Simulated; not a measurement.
## Glassy 56P2O5-28Na2O-16Al2O3 (mol %) (139 atoms) in motion

Wanted: a short trajectory of glassy 56P2O5-28Na2O-16Al2O3 (mol %) (139 atoms) with its pair distributions.

Calculated with an electronic-structure code; Kohn-Sham DFT, r2SCAN, PAW (set soft_2), plane waves.

## Step 1: The structure

The cell holds 139 atoms: 28 P, 14 Na, 8 Al and 89 O. Its edges and angles: a = 12.341 Å, b = 12.341 Å, c = 12.341 Å, α = 90.0°, β = 90.0°, γ = 90.0°. 139 atoms (28 P, 14 Na, 8 Al, 89 O) placed at random at 2.53 g/cm³, melted at 4000 K for 10 ps at fixed volume with the Morse and Coulomb pair potential with partial charges (Pedone, Malavasi, Menziani, Cormack and Segre, J. Phys. Chem. B 110, 11780 (2006)). Quenched from 4000 K to 300 K at 200 K/ps and fixed volume, held 10 ps at zero pressure, then minimised at fixed cell.

Limits known from the start: The quench rate of 200 K/ps is many orders above laboratory rates, so the cell is likely richer in defects and strain than a real sample. The network of bonds at the start is that of the classical potential that made the cell. Only the Γ point is sampled, in a cell whose shortest periodic width is 12 Å.

## Step 2: Single point at the start

A single point comes first, to see the forces before anything moves.

input.yaml

```yaml
crystal:
  lattice:
    - [12.34054, 0.0, 0.0]
    - [0.0, 12.34054, 0.0]
    - [0.0, 0.0, 12.34054]
  atoms:
    - { symbol: P, position: [0.63221, 0.29062, 0.50316] }
    - { symbol: P, position: [0.14119, 0.70633, 0.59599] }
    - { symbol: P, position: [0.57097, 0.93824, 0.56939] }
    - { symbol: P, position: [0.85897, 0.19631, 0.87804] }
    - { symbol: P, position: [0.94866, 0.26617, 0.10092] }
    - { symbol: P, position: [0.37025, 0.62837, 0.53668] }
    - { symbol: P, position: [0.23016, 0.10038, 0.87824] }
    - { symbol: P, position: [0.62207, 0.29426, 0.15317] }
    - { symbol: P, position: [0.58934, 0.04753, 0.1722] }
    - { symbol: P, position: [0.00142, 0.51224, 0.8723] }
    - { symbol: P, position: [0.38722, 0.36971, 0.20938] }
    - { symbol: P, position: [0.40327, 0.3913, 0.46015] }
    - { symbol: P, position: [0.83325, 0.40126, 0.40268] }
    - { symbol: P, position: [0.9148, 0.17822, 0.32179] }
    - { symbol: P, position: [0.80001, 0.62252, 0.97646] }
    - { symbol: P, position: [0.24266, 0.92937, 0.58064] }
    - { symbol: P, position: [0.09167, 0.92225, 0.97797] }
    - { symbol: P, position: [0.44218, 0.21314, 0.87102] }
    - { symbol: P, position: [0.5937, 0.6943, 0.23012] }
    - { symbol: P, position: [0.58604, 0.5132, 0.9031] }
    - { symbol: P, position: [0.0469, 0.14753, 0.71989] }
    - { symbol: P, position: [0.1266, 0.61747, 0.26547] }
    - { symbol: P, position: [0.72291, 0.58195, 0.62993] }
    - { symbol: P, position: [0.30326, 0.4167, 0.81643] }
    - { symbol: P, position: [0.35418, 0.04216, 0.25151] }
    - { symbol: P, position: [0.38128, 0.77829, 0.93661] }
    - { symbol: P, position: [0.91172, 0.70846, 0.53033] }
    - { symbol: P, position: [0.80885, 0.78673, 0.32029] }
    - { symbol: Na, position: [0.88293, 0.90522, 0.76478] }
    - { symbol: Na, position: [0.36605, 0.61833, 0.27026] }
    - { symbol: Na, position: [0.63204, 0.83462, 0.97368] }
    - { symbol: Na, position: [0.82732, 0.91159, 0.04879] }
    [... 101 atom lines left out ...]
    - { symbol: O, position: [0.1317, 0.88252, 0.08484] }
    - { symbol: O, position: [0.19306, 0.0312, 0.53844] }
    - { symbol: O, position: [0.96496, 0.18719, 0.80882] }
    - { symbol: O, position: [0.90354, 0.44739, 0.4907] }
    - { symbol: O, position: [0.57016, 0.85195, 0.65716] }
    - { symbol: O, position: [0.00408, 0.03834, 0.68838] }
kpoints:
  mp_grid: { grid: [1, 1, 1] }
hamiltonian:
  xc: r2scan
scf:
  occupations: { method: fixed }
output:
  forces: true
```

Run with:

```
$ dft run input.yaml --threads 4 --pin off --max-ram 8192MiB --backend cpu --events-out ev --progress --plain --runs-dir out
```

Log:

```text
Engine: dft, aarch64-unknown-linux-gnu
Pseudopotentials: kind: paw
Pseudopotential: P, paw, valence charge 5, recommended cutoff 500 eV (meta_gga), P.paw
Pseudopotential: Na, paw, valence charge 9, recommended cutoff 500 eV (meta_gga), Na.paw
Pseudopotential: Al, paw, valence charge 3, recommended cutoff 500 eV (meta_gga), Al.paw
Pseudopotential: O, paw, valence charge 6, recommended cutoff 500 eV (meta_gga), O.paw
[... 6 lines on functional and potentials left out ...]
Crystal: 139 atoms, lattice volume = 1879.328 Å³
Basis set: ecut = 500 eV, 47833 PW (Γ), exchange–correlation on 360×360×360 points (64 copies of the dense FFT grid, shifted against one another)
Bands: 551, of which v1, the nominal top of the filled ones, is band 412 counted from 1 (411 counted from 0)
Symmetry: 1 space group operations
Space group: P1 (ITA 1), of the structure as read, at distance tolerance 1.2e-4 Å
k-points: 1
[... 13 lines on functional and potentials left out ...]
Initial density: superposition of atomic densities (neutral atoms: chi_scale 0, normalization atom), corrected by the library's trained network
Initial wavefunctions: pseudopotential atomic-orbital guess
Functional: x = r2scan, c = r2scan; τ floored in thin density (d = 2e-4 eV/Å³)
SCF iter   1: F=—  HF=-97111.651447 eV  |F-HF|=—  |Δ(HF+E_count)|=         —  Δρ=1.04e-2  dr2=2.57e0  dr2_τ=1.28e1  ethr=1.77e-3  ⟨swp⟩=7.0  Hψ=2014  notcnv=0  defer=137
preconditioner: auto → Resta (q_TF=auto, 2.378 Å⁻¹)  ε∞=2.6  [insulator: Δε(μ)=3.110 eV  Ē_g=19.219 eV  n_scr=436 (ndim 8)  ℏωp=24.2 eV  f_vac=0.177  ε∞_Penn≈2.6]
SCF iter   2: F=—  HF=-97114.311635 eV  |F-HF|=—  |Δ(HF+E_count)|=    2.66e0  Δρ=5.70e-3  dr2=4.89e-1  dr2_τ=6.37e-2  ethr=3.12e-4  ⟨swp⟩=3.0  Hψ=910  notcnv=0  defer=137
SCF iter   3: F=—  HF=-97114.209415 eV  |F-HF|=—  |Δ(HF+E_count)|=   1.02e-1  Δρ=2.06e-3  dr2=1.11e-1  dr2_τ=1.14e-2  ethr=5.93e-5  ⟨swp⟩=4.0  Hψ=706  notcnv=0  defer=128
automatic band count: iteration 3 solves 542 bands in place of 551: the levels show a gap, and the empty bands left out lie too high to hold charge; the band table lists the bands solved (type scf.n_extra_bands for more)
SCF iter   4: F=—  HF=-97114.186165 eV  |F-HF|=—  |Δ(HF+E_count)|=   2.33e-2  Δρ=8.41e-4  dr2=1.23e-2  dr2_τ=1.73e-3  ethr=1.35e-5  ⟨swp⟩=4.0  Hψ=938  notcnv=0  defer=128
SCF iter   5: F=—  HF=-97114.185228 eV  |F-HF|=—  |Δ(HF+E_count)|=   9.36e-4  Δρ=2.66e-4  dr2=1.62e-3  dr2_τ=1.48e-4  ethr=1.50e-6  ⟨swp⟩=3.0  Hψ=848  notcnv=0  defer=128
SCF iter   6: F=—  HF=-97114.185611 eV  |F-HF|=—  |Δ(HF+E_count)|=   3.83e-4  Δρ=1.11e-4  dr2=2.02e-4  dr2_τ=2.94e-5  ethr=1.96e-7  ⟨swp⟩=3.0  Hψ=912  notcnv=0  defer=128
SCF iter   7: F=—  HF=-97114.185669 eV  |F-HF|=—  |Δ(HF+E_count)|=   5.86e-5  Δρ=3.72e-5  dr2=2.30e-5  dr2_τ=3.04e-6  ethr=2.45e-8  ⟨swp⟩=3.0  Hψ=802  notcnv=0  defer=128
SCF iter   8: F=—  HF=-97114.186256 eV  |F-HF|=—  |Δ(HF+E_count)|=   5.87e-4  Δρ=1.70e-5  dr2=4.92e-6  dr2_τ=6.25e-7  ethr=2.79e-9  ⟨swp⟩=3.0  Hψ=957  notcnv=0  defer=128
SCF iter   9: F=—  HF=-97114.186258 eV  |F-HF|=—  |Δ(HF+E_count)|=   1.59e-6  Δρ=4.55e-6  dr2=3.79e-7  dr2_τ=4.08e-8  ethr=5.98e-10  ⟨swp⟩=3.0  Hψ=876  notcnv=0  defer=128
SCF iter  10: F=—  HF=-97114.186258 eV  |F-HF|=—  |Δ(HF+E_count)|=   4.32e-7  Δρ=2.70e-6  dr2=1.19e-7  dr2_τ=1.56e-8  ethr=1.21e-11  ⟨swp⟩=6.0  Hψ=1943  notcnv=0
SCF iter  11: F=-97114.186258 eV  HF=-97114.186258 eV  |F-HF|=1.23e-8  |Δ(HF+E_count)|=   3.23e-8  Δρ=6.87e-7  dr2=1.03e-8  dr2_τ=1.19e-9  ethr=1.21e-11  ⟨swp⟩=6.0  Hψ=1538  notcnv=0
SCF 1 converged in 11 iterations: F = -97114.186258 eV  dr2 = 1.03e-8
  greatest PAW one-centre occupation: 1.000 electrons in one spin orbital (limit 2), on the Na atom at site 29 (counted from 0), in its partial waves of l = 0
SCF converged after 11 iterations
Free energy (F): -97114.186258 eV
Harris-Foulkes:  -97114.186258 eV  (|F-HF|=1.23e-8)
Internal energy: -97114.186258 eV  (E = F + TS)
E sigma→0 (E₀):  -97114.186258 eV
Fermi energy:    4.156866 eV
--- Per-component energies (eV) ---
  E_band       = -7095.808592
  E_kinetic    = 20044.751188
  E_local      = -66553.411393  (includes V_loc(G=0)·N_el)
  E_nonlocal   = 6748.375278
  E_hartree    = 24316.305083
  E_xc         = -9052.569214
  E_vxc        = -12421.925874  (∫ρ·V_xc dr)
  E_paw        = -37961.169159  (= ΣΔE_a)
  E_vpaw       = -4367.427439  (= ΣTr[D̂ρ^β])
  E_aug_tail   = 0.095499  (compensation charges beyond the density's cutoff)
  E_vtau       = 821.121868  (kinetic-family band-sum trace: ∫τ·v_τ [+ j·A + Jᵃ·Aᵃ] dr)
  E_ewald      = -34650.328612
  E_core_change = -6.234928  (= ΣΔE_core)
  E_smearing   = -0.000000  (= −TS)
  E_closure    = 0.000000  (closes the sum)
  Σ components = -97114.186258   (vs F -97114.186258, Δ=0.00e0)
--- Forces (eV/Å), atoms counted from 1 ---
  atom   1  P      1.89916740    -2.68730322    -0.81870628
  atom   2  P      1.43804467     3.25965766     2.63403805
  atom   3  P     -2.58810250     0.33704051    -0.21877966
  atom   4  P     -0.88051729    -1.75235913    -2.68153677
  atom   5  P      1.01677709     2.42038365     2.71540302
  atom   6  P      2.03516312     4.17290075    -0.02644006
  atom   7  P     -1.50226977     1.30266612     2.90510989
  atom   8  P      5.38114866     1.72102510     0.57062735
  atom   9  P      1.20590573    -0.12130624     1.01594860
  atom  10  P      0.56552474    -2.31337722    -0.28196055
  atom  11  P      1.09884130    -1.13126628    -2.55730485
  atom  12  P     -1.18621105    -1.90245681     1.04214249
  atom  13  P      2.00911184     2.01315934     1.09389160
  atom  14  P      0.87858184     0.19243246     0.80004131
[...]
atom 138  O      0.38275007    -1.43393288     1.84036988
  atom 139  O     -0.11329318    -0.11415710     0.04080853
  max |Σ_I F_I| component: 1.21e-4 eV/Å
```

Run time: 65 s. Hardware: 4 threads of Arm Neoverse V2, shared host; peak memory 5.1 GiB; 4.3 min of CPU time.

The column dr2 measures how far the density is from self-consistency, as an energy; F and HF (Harris–Foulkes) agree once it is small.

Numbers from this run:

| Item | Value |
| --- | --- |
| free energy | -97114.1863 eV |
| free energy per atom | -698.6632 eV/atom |
| SCF cycles | 11 |
| r.m.s. force component | 1.269 eV/Å |
| longest force | 5.798 eV/Å |
| Fermi energy | 4.157 eV |

The r.m.s. force component of 1.3 eV/Å sets the starting point.

Neighbours are counted within 1.98 Å (O-P), 2.83 Å (O-Na), 2.19 Å (O-Al).

Length of the force by element and coordination:

```
element  coordination  atoms  mean length of the force (eV/Å)  spread   least   most
     Al           all      8                             1.71   0.648    1.03   3.10
     Al             4      6                             1.82    0.71    1.03   3.10
     Al             5      2                             1.36   0.109    1.25   1.47
     Na           all     14                            0.678   0.261   0.343   1.23
     Na             3      3                            0.568   0.147   0.360  0.686
     Na             4      5                            0.908   0.284   0.505   1.23
     Na             5      5                            0.582  0.0703   0.496  0.666
     Na             6      1                            0.343       0   0.343  0.343
      O           all     89                             1.46   0.938  0.0452   4.42
      O             1      6                             1.01   0.205   0.805   1.43
      O             2     55                             1.53   0.933   0.283   4.13
      O             3     22                             1.40    1.08  0.0452   4.42
      O             4      6                             1.51   0.698   0.740   2.74
      P           all     28                             3.44    1.17    1.20   5.80
```

## Step 3: Dynamics at 400 K

A Langevin thermostat couples each atom to a heat bath, at the price of damped dynamics. The time step is 1.0 fs.

input.yaml: that of step 2 with these lines changed.

```diff
@@ -15 +15,8 @@
   forces: true
+md:
+  timestep: 1.0
+  n_steps: 44
+  ensemble: nvt_langevin
+  temperature: 400
+  initial_velocities: maxwell_boltzmann
+  seed: 6736
```

Log:

```text
Warning: md: disabling space-group detection — thermal motion breaks the input geometry's symmetry, so no spatial operation reduces the k-mesh or symmetrises the density; time reversal is kept, so that k and −k are solved as one point where they differ and the mesh holds both, and exact exchange and, on two spinor components, a DFT+U term hold to it where the run has them: [...]
[...]
Crystal: 139 atoms, lattice volume = 1879.328 Å³
Basis set: ecut = 500 eV, 47833 PW (Γ), exchange–correlation on 360×360×360 points (64 copies of the dense FFT grid, shifted against one another)
Bands: 551, of which v1, the nominal top of the filled ones, is band 412 counted from 1 (411 counted from 0)
Symmetry: 1 space group operations
k-points: 1
[...]
SCF iter   1: F=—  HF=-97111.651454 eV  |F-HF|=—  |Δ(HF+E_count)|=         —  Δρ=1.04e-2  dr2=2.57e0  dr2_τ=1.28e1  ethr=1.77e-3  ⟨swp⟩=7.0  Hψ=2014  notcnv=0  defer=137
[...]
SCF iter  11: F=-97114.186258 eV  HF=-97114.186258 eV  |F-HF|=1.23e-8  |Δ(HF+E_count)|=   3.23e-8  Δρ=6.87e-7  dr2=1.03e-8  dr2_τ=1.19e-9  ethr=1.21e-11  ⟨swp⟩=6.0  Hψ=1538  notcnv=0
SCF 1 converged in 11 iterations: F = -97114.186258 eV  dr2 = 1.03e-8
[...]
md step     0: t =     0.00 fs  T =   397.1 K  F+E_penalty+E_count = -97114.18625812 eV  E_kin = 7.135152 eV  (11 SCF iters)
[... from here on, the SCF cycles and remarks between the steps are left out ...]
md step     1: t =     1.00 fs  T =   390.3 K  F+E_penalty+E_count = -97114.07375990 eV  E_kin = 7.012526 eV  (8 SCF iters)
md step     2: t =     2.00 fs  T =   388.0 K  F+E_penalty+E_count = -97114.04643108 eV  E_kin = 6.971807 eV  (8 SCF iters)
md step     3: t =     3.00 fs  T =   397.6 K  F+E_penalty+E_count = -97114.10691029 eV  E_kin = 7.144197 eV  (8 SCF iters)
md step     4: t =     4.00 fs  T =   404.4 K  F+E_penalty+E_count = -97114.26884672 eV  E_kin = 7.266482 eV  (8 SCF iters)
md step     5: t =     5.00 fs  T =   424.8 K  F+E_penalty+E_count = -97114.52905152 eV  E_kin = 7.633235 eV  (6 SCF iters)
md step     6: t =     6.00 fs  T =   444.5 K  F+E_penalty+E_count = -97114.86408917 eV  E_kin = 7.985603 eV  (6 SCF iters)
md step     7: t =     7.00 fs  T =   465.4 K  F+E_penalty+E_count = -97115.24516769 eV  E_kin = 8.362021 eV  (6 SCF iters)
md step     8: t =     8.00 fs  T =   490.6 K  F+E_penalty+E_count = -97115.64359130 eV  E_kin = 8.813901 eV  (6 SCF iters)
md step     9: t =     9.00 fs  T =   511.4 K  F+E_penalty+E_count = -97116.03717075 eV  E_kin = 9.188565 eV  (6 SCF iters)
md step    10: t =    10.00 fs  T =   534.4 K  F+E_penalty+E_count = -97116.41244519 eV  E_kin = 9.601819 eV  (8 SCF iters)
md step    11: t =    11.00 fs  T =   545.8 K  F+E_penalty+E_count = -97116.75606202 eV  E_kin = 9.806760 eV  (6 SCF iters)
md step    12: t =    12.00 fs  T =   552.7 K  F+E_penalty+E_count = -97117.06438649 eV  E_kin = 9.929624 eV  (6 SCF iters)
md step    13: t =    13.00 fs  T =   567.3 K  F+E_penalty+E_count = -97117.30293184 eV  E_kin = 10.192928 eV  (6 SCF iters)
md step    14: t =    14.00 fs  T =   579.6 K  F+E_penalty+E_count = -97117.42222734 eV  E_kin = 10.414167 eV  (6 SCF iters)
md step    15: t =    15.00 fs  T =   579.1 K  F+E_penalty+E_count = -97117.41463825 eV  E_kin = 10.404110 eV  (6 SCF iters)
md step    16: t =    16.00 fs  T =   572.1 K  F+E_penalty+E_count = -97117.28184606 eV  E_kin = 10.279345 eV  (6 SCF iters)
md step    17: t =    17.00 fs  T =   542.5 K  F+E_penalty+E_count = -97117.03468885 eV  E_kin = 9.746980 eV  (6 SCF iters)
md step    18: t =    18.00 fs  T =   520.8 K  F+E_penalty+E_count = -97116.70587567 eV  E_kin = 9.357148 eV  (6 SCF iters)
md step    19: t =    19.00 fs  T =   499.2 K  F+E_penalty+E_count = -97116.32635306 eV  E_kin = 8.969002 eV  (6 SCF iters)
md step    20: t =    20.00 fs  T =   474.1 K  F+E_penalty+E_count = -97115.93791143 eV  E_kin = 8.518865 eV  (9 SCF iters)
md step    21: t =    21.00 fs  T =   458.0 K  F+E_penalty+E_count = -97115.58438848 eV  E_kin = 8.228664 eV  (6 SCF iters)
md step    22: t =    22.00 fs  T =   444.2 K  F+E_penalty+E_count = -97115.28345385 eV  E_kin = 7.981852 eV  (6 SCF iters)
md step    23: t =    23.00 fs  T =   432.0 K  F+E_penalty+E_count = -97115.05021131 eV  E_kin = 7.761004 eV  (6 SCF iters)
[...]
md step    37: t =    37.00 fs  T =   472.4 K  F+E_penalty+E_count = -97116.08616634 eV  E_kin = 8.487332 eV  (6 SCF iters)
md step    38: t =    38.00 fs  T =   469.1 K  F+E_penalty+E_count = -97116.26888629 eV  E_kin = 8.428630 eV  (6 SCF iters)
md step    39: t =    39.00 fs  T =   475.1 K  F+E_penalty+E_count = -97116.45732420 eV  E_kin = 8.536241 eV  (6 SCF iters)
md step    40: t =    40.00 fs  T =   485.2 K  F+E_penalty+E_count = -97116.62878004 eV  E_kin = 8.716825 eV  (8 SCF iters)
md step    41: t =    41.00 fs  T =   491.5 K  F+E_penalty+E_count = -97116.77060799 eV  E_kin = 8.831130 eV  (6 SCF iters)
md step    42: t =    42.00 fs  T =   483.6 K  F+E_penalty+E_count = -97116.88849683 eV  E_kin = 8.689365 eV  (6 SCF iters)
md step    43: t =    43.00 fs  T =   483.9 K  F+E_penalty+E_count = -97116.98846989 eV  E_kin = 8.693899 eV  (6 SCF iters)
md step    44: t =    44.00 fs  T =   475.4 K  F+E_penalty+E_count = -97117.08051889 eV  E_kin = 8.542224 eV  (8 SCF iters)
[...]
SCF iter   2: F=-97117.080519 eV  HF=-97117.080519 eV  |F-HF|=1.89e-8  |Δ(HF+E_count)|=   9.18e-9  Δρ=7.44e-7  dr2=1.62e-8  dr2_τ=2.15e-9  ethr=1.04e-11  ⟨swp⟩=5.0  Hψ=1527  notcnv=0
SCF 46 converged in 2 iterations: F = -97117.080519 eV  dr2 = 1.62e-8
SCF converged after 2 iterations
Free energy (F): -97117.080519 eV
[...]
Internal energy: -97117.080519 eV  (E = F + TS)
E sigma→0 (E₀):  -97117.080519 eV
Fermi energy:    4.299207 eV
[...]
--- Forces (eV/Å), atoms counted from 1 ---
  atom   1  P     -1.51338797    -1.67039373     0.16914388
  atom   2  P      0.46857984    -3.34725403     0.81130507
  atom   3  P     -1.79544599    -1.08078015     1.94401027
  atom   4  P     -2.00214184     0.82014457     0.17781442
  atom   5  P      1.77996812    -2.93351902    -0.73607876
  atom   6  P     -0.51416314    -0.02692834     1.15205747
  atom   7  P     -0.10213045     2.61920732     0.56869737
  atom   8  P     -3.27144042    -0.48659532    -0.20238683
  atom   9  P      0.65316771    -2.58963721     1.90421796
  atom  10  P      1.83296817     1.71786200    -0.72665388
  atom  11  P     -2.10530829     3.04119755     1.68223326
  atom  12  P      1.33194996     2.88717553    -0.78430472
  atom  13  P      0.23815846    -1.49177392     0.33386289
  atom  14  P     -1.06784254    -2.18987794     2.76084963
[...]
atom 138  O     -0.46362263    -0.12978644     0.28695865
  atom 139  O     -0.12059345    -0.27844835     0.15654063
  max |Σ_I F_I| component: 6.49e-4 eV/Å
--- MD trajectory: 44 steps, t = 0.0 → 44.0 fs ---
  final state: T = 475.4 K   F+E_penalty+E_count = -97117.08051889 eV   E_kin = 8.542224 eV
```

Elapsed: 32 min, on 4 threads; peak memory 5.4 GiB.

The program notes that it switched symmetry off.

Rows from the run:

```
time (fs)  T (K)  potential (meV/atom)
      0.0    397                   0.0
      3.0    398                   0.6
      6.0    444                  -4.9
      9.0    511                 -13.3
     12.0    553                 -20.7
     15.0    579                 -23.2
     18.0    521                 -18.1
     21.0    458                 -10.1
     23.0    432                  -6.2
     26.0    401                  -4.0
     29.0    412                  -4.9
     32.0    442                  -7.8
     35.0    468                 -11.3
     38.0    469                 -15.0
     41.0    492                 -18.6
     44.0    475                 -20.8
```

Mean square displacement from the first frame to the last: P 0.017 Å², Na 0.049 Å², Al 0.038 Å², O 0.046 Å².

Table of mean square displacement by time lag:

```
time lag (fs)  Al (Å²)  Na (Å²)   O (Å²)   P (Å²)
         1.00   4.1e-5   4.2e-5   7.4e-5   4.1e-5
         2.00   1.7e-4   1.7e-4   2.9e-4   1.6e-4
         3.00   3.7e-4   3.7e-4   6.5e-4   3.6e-4
         4.00   6.6e-4   6.5e-4  0.00115   6.4e-4
         5.00  0.00102  0.00101  0.00178   9.8e-4
         6.00  0.00147  0.00144  0.00254  0.00139
         7.00  0.00198  0.00194  0.00340  0.00186
         8.00  0.00257  0.00250  0.00437  0.00238
         9.00  0.00323  0.00314  0.00543  0.00294
        10.00  0.00395  0.00383  0.00657  0.00353
        11.00  0.00473  0.00458  0.00778  0.00415
        12.00  0.00556  0.00539  0.00905  0.00478
        13.00  0.00645  0.00625   0.0104  0.00543
        14.00  0.00738  0.00716   0.0117  0.00608
        15.00  0.00834  0.00811   0.0131  0.00673
        16.00  0.00934  0.00911   0.0145  0.00737
        17.00   0.0104   0.0102   0.0158  0.00799
        18.00   0.0114   0.0112   0.0172  0.00860
        19.00   0.0125   0.0123   0.0186  0.00919
        20.00   0.0136   0.0135   0.0199  0.00976
        21.00   0.0147   0.0147   0.0213   0.0103
        22.00   0.0158   0.0159   0.0226   0.0108
```

Over the second half of 44 fs the temperature averages 448 K, rising from about 421 to 484 K (means over the first and last quarter of that half). From first frame to last Na has the largest mean square displacement, 0.049 Å² at the end; the farthest move is 0.49 Å. The count of bonds goes from 203 in the first frame to 203 in the last, by one set of cutoffs: 4 pairs passed out of them and 4 came within. The run spans 0.04 ps, too short for its means to be equilibrium values.

[end of part 1 of 3]

[Logs are printed without paths, hosts, clocks, repeated set-up lines and the standing remarks that a program may print on its own settings, such as how far it seeks lower states.]

[Hosts, paths, dates, database ids (printed as entryN), source tags and the programs' standing remarks are cut or masked in the printed files.]
